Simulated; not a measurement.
## Preparing K2TiF6 (P-3m1) as a host crystal

Aim: the runs on the perfect crystal K2TiF6 (P-3m1) that a defect calculation needs first.

Calculated with an electronic-structure code; plane-wave PAW DFT, PBEsol; relaxation of the defect-free supercell in its symmetry, in the first sound run; inputs show where later runs differ.

## (1) Starting point

The structure is trigonal, space group P-3m1 (No. 164). Conventional cell: a = 5.711 Å, b = 5.711 Å, c = 4.635 Å, α = 90.00°, β = 90.00°, γ = 120.00°. Nearest to K lie 12 F at 2.81 to 3.00 Å. Ti has 6 F at 1.87 Å nearest. Nearest to F lie 1 Ti at 1.87 Å and 4 K at 2.81 to 3.00 Å. F has 1 Ti at 1.87 Å and 4 K at 2.81 to 3.00 Å nearest. Farther neighbours and most contacts between anions are not listed.

## (2) Defect free supercell relaxed in its symmetry

This cell, the one that will hold the defects, is built from the relaxed host. Its coarser k-points can move the atoms a little, so it is relaxed from the symmetric sites, as the reference for the test of stability.

Input file pristine.symmetric/input.yaml:

```yaml
crystal:
  lattice:
    - [-8.5671013873, 4.9462182921, 4.6353978766]
    - [8.5671013873, -4.9462182921, 4.6353978766]
    - [2.8557004624, 4.9462182921, -4.6353978766]
  atoms:
    - { symbol: K, position: [0.1832393981, 0.0165727314, 0.5] }
    - { symbol: K, position: [0.1832393981, 0.5165727314, 0.0] }
    - { symbol: K, position: [0.6832393981, 0.0165727314, 0.0] }
    - { symbol: K, position: [0.6832393981, 0.5165727314, 0.5] }
    - { symbol: K, position: [0.3167606019, 0.4834272686, 0.5] }
    - { symbol: K, position: [0.3167606019, 0.9834272686, 0.0] }
    - { symbol: K, position: [0.8167606019, 0.4834272686, 0.0] }
    - { symbol: K, position: [0.8167606019, 0.9834272686, 0.5] }
    - { symbol: Ti, position: [0.0, 0.0, 0.0] }
    - { symbol: Ti, position: [0.0, 0.5, 0.5] }
    - { symbol: Ti, position: [0.5, 0.0, 0.5] }
    - { symbol: Ti, position: [0.5, 0.5, 0.0] }
    - { symbol: F, position: [0.4658126799, 0.0443482959, 0.735606848] }
    - { symbol: F, position: [0.4658126799, 0.5443482959, 0.235606848] }
    - { symbol: F, position: [0.9658126799, 0.0443482959, 0.235606848] }
    - { symbol: F, position: [0.9658126799, 0.5443482959, 0.735606848] }
    - { symbol: F, position: [0.4658126799, 0.3087414479, 0.0] }
    - { symbol: F, position: [0.4658126799, 0.8087414479, 0.5] }
    - { symbol: F, position: [0.9658126799, 0.3087414479, 0.5] }
    - { symbol: F, position: [0.9658126799, 0.8087414479, 0.0] }
    - { symbol: F, position: [0.230205832, 0.3087414479, 0.764393152] }
    - { symbol: F, position: [0.230205832, 0.8087414479, 0.264393152] }
    - { symbol: F, position: [0.730205832, 0.3087414479, 0.264393152] }
    - { symbol: F, position: [0.730205832, 0.8087414479, 0.764393152] }
    - { symbol: F, position: [0.269794168, 0.1912585521, 0.235606848] }
    - { symbol: F, position: [0.269794168, 0.6912585521, 0.735606848] }
    - { symbol: F, position: [0.769794168, 0.1912585521, 0.735606848] }
    - { symbol: F, position: [0.769794168, 0.6912585521, 0.235606848] }
    - { symbol: F, position: [0.0341873201, 0.4556517041, 0.264393152] }
    - { symbol: F, position: [0.0341873201, 0.9556517041, 0.764393152] }
    - { symbol: F, position: [0.5341873201, 0.4556517041, 0.764393152] }
    - { symbol: F, position: [0.5341873201, 0.9556517041, 0.264393152] }
    - { symbol: F, position: [0.0341873201, 0.1912585521, 0.0] }
    - { symbol: F, position: [0.0341873201, 0.6912585521, 0.5] }
    - { symbol: F, position: [0.5341873201, 0.1912585521, 0.5] }
    - { symbol: F, position: [0.5341873201, 0.6912585521, 0.0] }
basis:
  ecutwfc: 420
  xc_grid: 2
hamiltonian:
  xc: pbesol
kpoints:
  mp_grid: { grid: [1, 1, 1] }
scf:
  occupations: { method: fermi_dirac, width: 0.01 }
  max_iter: 100
  lower_state_search: "off"
output:
  forces: true
relax:
  f_tol: 0.015
  max_steps: 60
  escape_saddle: false
checkpoint:
  write: "../pristine.symmetric.run"
  compress: false
  write_wavefunctions: false
  write_every: 100000
```

The run is started by

```bash
> dft run input.yaml --threads 4 --pin off --max-ram 9420MiB --backend cpu --events-out ev --progress --plain --runs-dir out
```

Numbers of over 12 decimals in the logs are rounded to 6 here.

Log:

```text
[... repeated set-up lines and file paths are left out, and long positions are rounded to six places ...]
Engine: dft, aarch64-unknown-linux-gnu
Pseudopotentials: kind: paw
Pseudopotential: K, paw, valence charge 9, recommended cutoff 420 eV (normal), K.paw
Pseudopotential: Ti, paw, valence charge 12, recommended cutoff 420 eV (normal), Ti.paw
Pseudopotential: F, paw, valence charge 7, recommended cutoff 420 eV (normal), F.paw
Functional definition: PBEsol
  exchange = pbesol_x
  correlation = pbesol_c
Crystal: 36 atoms, lattice volume = 523.797 Å³
Basis set: ecut = 420 eV, 10285 PW (Γ), exchange–correlation on 150×150×100 points (8 copies of the dense FFT grid, shifted against one another)
Bands: 180, of which v1, the nominal top of the filled ones, is band 144 counted from 1 (143 counted from 0)
Symmetry: 16 space group operations
Space group: P-3m1 (ITA 164), of the structure as read, at distance tolerance 8.1e-5 Å
k-points: 1
Non-local potential: K, projectors of the file, l = 0: 3, l = 1: 2, l = 2: 2
Non-local potential: Ti, projectors of the file, l = 0: 3, l = 1: 2, l = 2: 3, l = 3: 1
Non-local potential: F, projectors of the file, l = 0: 2, l = 1: 2, l = 2: 1
PAW form: soft (Blöchl's): semilocal exchange-correlation on the pseudo side does not see the compensation charge
PAW frozen core: K, regenerated for the run's functional, and the local potential with it (the file was generated under x = pbe(κ = 0.804, μ = 0.219515), c = pbe(β = 0.066725))
PAW frozen core: Ti, regenerated for the run's functional, and the local potential with it (the file was generated under x = pbe(κ = 0.804, μ = 0.219515), c = pbe(β = 0.066725))
PAW frozen core: F, regenerated for the run's functional, and the local potential with it (the file was generated under x = pbe(κ = 0.804, μ = 0.219515), c = pbe(β = 0.066725))
PAW one-centre angular grid: K, 110 points (default); XC on 64 Gauss nodes
PAW one-centre angular grid: Ti, 590 points (default); XC on 64 Gauss nodes
PAW one-centre angular grid: F, 110 points (default); XC on 64 Gauss nodes
Initial density: superposition of atomic densities (neutral atoms: chi_scale 0, normalization atom), corrected by the library's trained network
Initial wavefunctions: pseudopotential atomic-orbital guess
Functional: x = pbesol(κ = 0.804, μ = 0.123457), c = pbesol(β = 0.046)
SCF iter   1: F=—  HF=-41285.249922 eV  |F-HF|=—  |Δ(HF+E_count)|=         —  Δρ=1.31e-2  dr2=6.17e-1  ethr=1.77e-3  ⟨swp⟩=6.0  Hψ=749  notcnv=0  defer=4
preconditioner: auto → Resta (q_TF=auto, 2.469 Å⁻¹)  ε∞=3.7  [insulator: Δε(μ)=4.833 eV  Ē_g=15.821 eV  σ=0.010 eV  W_gap=1.00  n_scr=132 (ndim 8)  ℏωp=26.0 eV  f_vac=0.078  D(μ)=0.00/eV (n_scr^D=0)  ε∞_Penn≈3.7]
SCF iter   2: F=—  HF=-41285.118722 eV  |F-HF|=—  |Δ(HF+E_count)|=   1.31e-1  Δρ=4.95e-3  dr2=1.12e-1  ethr=2.14e-4  ⟨swp⟩=2.0  Hψ=328  notcnv=0  defer=24
SCF iter   3: F=—  HF=-41285.095909 eV  |F-HF|=—  |Δ(HF+E_count)|=   2.28e-2  Δρ=1.22e-3  dr2=6.08e-3  ethr=3.88e-5  ⟨swp⟩=3.0  Hψ=252  notcnv=0  defer=24
SCF iter   4: F=—  HF=-41285.095346 eV  |F-HF|=—  |Δ(HF+E_count)|=   5.62e-4  Δρ=4.07e-4  dr2=6.27e-4  ethr=2.11e-6  ⟨swp⟩=2.0  Hψ=308  notcnv=0  defer=24
SCF iter   5: F=—  HF=-41285.096027 eV  |F-HF|=—  |Δ(HF+E_count)|=   6.80e-4  Δρ=5.89e-5  dr2=1.52e-5  ethr=2.18e-7  ⟨swp⟩=2.0  Hψ=252  notcnv=0  defer=24
SCF iter   6: F=-41285.096039 eV  HF=-41285.096040 eV  |F-HF|=1.46e-6  |Δ(HF+E_count)|=   1.36e-5  Δρ=2.60e-5  dr2=2.47e-6  ethr=1.95e-9  ⟨swp⟩=4.0  Hψ=529  notcnv=0
SCF 1 converged in 6 iterations: F = -41285.096039 eV  dr2 = 2.47e-6
  greatest PAW one-centre occupation: 0.999 electrons in one spin orbital (limit 2), on the Ti atom at site 11 (counted from 0), in its partial waves of l = 0
relax step   1: F+E_penalty+E_count = -41285.09603894 eV  Δ(F+E_penalty+E_count) = +0.000e0 eV  max|allowed force component| = 1.599e-2 eV/Å  Δτ_max = 0.0000 Å  (6 SCF iters, dr2 threshold 5.63e-6 eV, accepted)
Initial density: handed on by an earlier stage of this run
Initial wavefunctions: those handed on with the density
iter 1 solved again at ethr=1.82e-7 eV; its pass at ethr=3.10e-3 eV (dr2=5.25e-4 eV) is discarded
SCF iter   1: F=—  HF=-41285.096154 eV  |F-HF|=—  |Δ(HF+E_count)|=         —  Δρ=4.41e-4  dr2=5.44e-4  ethr=1.82e-7  ⟨swp⟩=2.0  Hψ=442  notcnv=0  defer=24
SCF iter   2: F=—  HF=-41285.096000 eV  |F-HF|=—  |Δ(HF+E_count)|=   1.54e-4  Δρ=2.03e-4  dr2=1.13e-4  ethr=1.82e-7  ⟨swp⟩=2.0  Hψ=180  notcnv=0  defer=24
SCF iter   3: F=—  HF=-41285.095934 eV  |F-HF|=—  |Δ(HF+E_count)|=   6.52e-5  Δρ=3.08e-5  dr2=3.20e-6  ethr=3.93e-8  ⟨swp⟩=2.0  Hψ=252  notcnv=0  defer=24
SCF iter   4: F=—  HF=-41285.096589 eV  |F-HF|=—  |Δ(HF+E_count)|=   6.55e-4  Δρ=1.45e-5  dr2=8.04e-7  ethr=1.11e-9  ⟨swp⟩=2.0  Hψ=266  notcnv=0  defer=24
SCF iter   5: F=—  HF=-41285.096589 eV  |F-HF|=—  |Δ(HF+E_count)|=   5.27e-8  Δρ=7.76e-6  dr2=2.28e-7  ethr=2.79e-10  ⟨swp⟩=2.0  Hψ=276  notcnv=0  defer=24
SCF iter   6: F=-41285.096589 eV  HF=-41285.096589 eV  |F-HF|=4.58e-9  |Δ(HF+E_count)|=   1.17e-8  Δρ=1.93e-6  dr2=1.86e-8  ethr=3.47e-11  ⟨swp⟩=4.0  Hψ=488  notcnv=0
SCF 2 converged in 6 iterations: F = -41285.096589 eV  dr2 = 1.86e-8
relax step   2: F+E_penalty+E_count = -41285.09658943 eV  Δ(F+E_penalty+E_count) = -5.505e-4 eV  max|allowed force component| = 3.867e-3 eV/Å  Δτ_max = 0.0037 Å  (6 SCF iters, accepted)
SCF converged after 6 iterations
Free energy (F): -41285.096589 eV
Harris-Foulkes:  -41285.096589 eV  (|F-HF|=4.58e-9)
Internal energy: -41285.096589 eV  (E = F + TS)
E sigma→0 (E₀):  -41285.096589 eV
Fermi energy:    4.110235 eV
--- Per-component energies (eV) ---
  E_band       = -2681.620135
  E_kinetic    = 8063.887045
  E_local      = -24331.752588  (includes V_loc(G=0)·N_el)
  E_nonlocal   = 1886.718386
  E_hartree    = 9203.982789
  E_xc         = -3348.305515
  E_vxc        = -4237.370835  (∫ρ·V_xc dr)
  E_paw        = -14815.569680  (= ΣΔE_a)
  E_vpaw       = -2471.109564  (= ΣTr[D̂ρ^β])
  E_aug_tail   = 0.048392  (compensation charges beyond the density's cutoff)
  E_ewald      = -17946.544660
  E_core_change = 2.439242  (= ΣΔE_core)
  E_smearing   = -0.000000  (= −TS)
  E_closure    = 0.000000  (closes the sum)
  Σ components = -41285.096589   (vs F -41285.096589, Δ=0.00e0)
--- Forces (eV/Å), atoms counted from 1 ---
  atom   1  K      0.00032409    -0.00018711     0.00147240
  atom   2  K      0.00032409    -0.00018711     0.00147240
  atom   3  K      0.00032409    -0.00018711     0.00147240
  atom   4  K      0.00032409    -0.00018711     0.00147240
  atom   5  K     -0.00032409     0.00018711    -0.00147240
  atom   6  K     -0.00032409     0.00018711    -0.00147240
  atom   7  K     -0.00032409     0.00018711    -0.00147240
  atom   8  K     -0.00032409     0.00018711    -0.00147240
  atom   9  Ti     0.00000000     0.00000000     0.00000000
  atom  10  Ti    -0.00000000     0.00000000     0.00000000
  atom  11  Ti     0.00000000     0.00000000     0.00000000
  atom  12  Ti     0.00000000     0.00000000     0.00000000
  atom  13  F     -0.00089299    -0.00164783     0.00165490
  atom  14  F     -0.00089299    -0.00164783     0.00165490
  atom  15  F     -0.00089299    -0.00164783     0.00165490
  atom  16  F     -0.00089299    -0.00164783     0.00165490
  atom  17  F      0.00318443    -0.00183853    -0.00386701
  atom  18  F      0.00318443    -0.00183853    -0.00386701
  atom  19  F      0.00318443    -0.00183853    -0.00386701
  atom  20  F      0.00318443    -0.00183853    -0.00386701
  atom  21  F      0.00098056     0.00159726     0.00165490
  atom  22  F      0.00098056     0.00159726     0.00165490
  atom  23  F      0.00098056     0.00159726     0.00165490
  atom  24  F      0.00098056     0.00159726     0.00165490
  atom  25  F     -0.00098056    -0.00159726    -0.00165490
  atom  26  F     -0.00098056    -0.00159726    -0.00165490
  atom  27  F     -0.00098056    -0.00159726    -0.00165490
  atom  28  F     -0.00098056    -0.00159726    -0.00165490
  atom  29  F      0.00089299     0.00164783    -0.00165490
  atom  30  F      0.00089299     0.00164783    -0.00165490
  atom  31  F      0.00089299     0.00164783    -0.00165490
  atom  32  F      0.00089299     0.00164783    -0.00165490
  atom  33  F     -0.00318443     0.00183853     0.00386701
  atom  34  F     -0.00318443     0.00183853     0.00386701
  atom  35  F     -0.00318443     0.00183853     0.00386701
  atom  36  F     -0.00318443     0.00183853     0.00386701
  max |Σ_I F_I| component: 2.60e-18 eV/Å
--- Relaxed structure (2 steps of the walk, 2 accepted, 0 SCFs on fresh bases) ---
  F+E_penalty+E_count = -41285.09658943 eV   max|allowed force component| = 3.867e-3 eV/Å
  atoms:
    - { symbol: K, position: [0.183112, 0.016638, 0.500000] }
    - { symbol: K, position: [0.183112, 0.516638, 9.951159924869576e-17] }
    - { symbol: K, position: [0.683112, 0.016638, -2.335553081388512e-16] }
    - { symbol: K, position: [0.683112, 0.516638, 0.500000] }
    - { symbol: K, position: [0.316888, 0.483362, 0.5] }
    - { symbol: K, position: [0.316888, 0.983362, 8.176005951280441e-17] }
    - { symbol: K, position: [0.816888, 0.483362, -8.477339418096907e-17] }
    - { symbol: K, position: [0.816888, 0.983362, 0.500000] }
    - { symbol: Ti, position: [0, 0, 0] }
    - { symbol: Ti, position: [-5.683035942760926e-18, 0.5, 0.500000] }
    - { symbol: Ti, position: [0.500000, 0, 0.500000] }
    - { symbol: Ti, position: [0.5, 0.5, -1.488367926586103e-17] }
    - { symbol: F, position: [0.466265, 0.044883, 0.735895] }
    - { symbol: F, position: [0.466265, 0.544883, 0.235895] }
    - { symbol: F, position: [0.966265, 0.044883, 0.235895] }
    - { symbol: F, position: [0.966265, 0.544883, 0.735895] }
    - { symbol: F, position: [0.465426, 0.308543, -6.235496837381135e-17] }
    - { symbol: F, position: [0.465426, 0.808543, 0.500000] }
    - { symbol: F, position: [0.965426, 0.308543, 0.500000] }
    - { symbol: F, position: [0.965426, 0.808543, -1.3825259268683476e-16] }
    - { symbol: F, position: [0.230370, 0.308988, 0.764105] }
    - { symbol: F, position: [0.230370, 0.808988, 0.264105] }
    - { symbol: F, position: [0.730370, 0.308988, 0.264105] }
    - { symbol: F, position: [0.730370, 0.808988, 0.764105] }
    - { symbol: F, position: [0.269630, 0.191012, 0.235895] }
    - { symbol: F, position: [0.269630, 0.691012, 0.735895] }
    - { symbol: F, position: [0.769630, 0.191012, 0.735895] }
    - { symbol: F, position: [0.769630, 0.691012, 0.235895] }
    - { symbol: F, position: [0.033735, 0.455117, 0.264105] }
    - { symbol: F, position: [0.033735, 0.955117, 0.764105] }
    - { symbol: F, position: [0.533735, 0.455117, 0.764105] }
    - { symbol: F, position: [0.533735, 0.955117, 0.264105] }
    - { symbol: F, position: [0.034574, 0.191457, 3.3513186860241e-19] }
    - { symbol: F, position: [0.034574, 0.691457, 0.500000] }
    - { symbol: F, position: [0.534574, 0.191457, 0.500000] }
    - { symbol: F, position: [0.534574, 0.691457, -4.7806916828792085e-17] }
```

It took 4.1 s on 4 threads of Arm Neoverse V1, shared host; peak memory 0.68 GiB; 13 s of CPU time.

Hardly anything moved in the relaxation; the energy changed by under 0.2 meV an atom.

(Continued in part 2 of 2.)

[Logs are printed without paths, hosts, clocks, repeated set-up lines and the standing remarks that a program may print on its own settings, such as how far it seeks lower states.]

[Hosts, paths, dates, database ids (printed as entryN), source tags and the programs' standing remarks are cut or masked in the printed files.]

[Runs of the host that timed out are not shown.]

[For some hosts the program warned that the k-mesh of the response run may be too coarse for force constants and the static dielectric constant; such warnings are not always shown.]
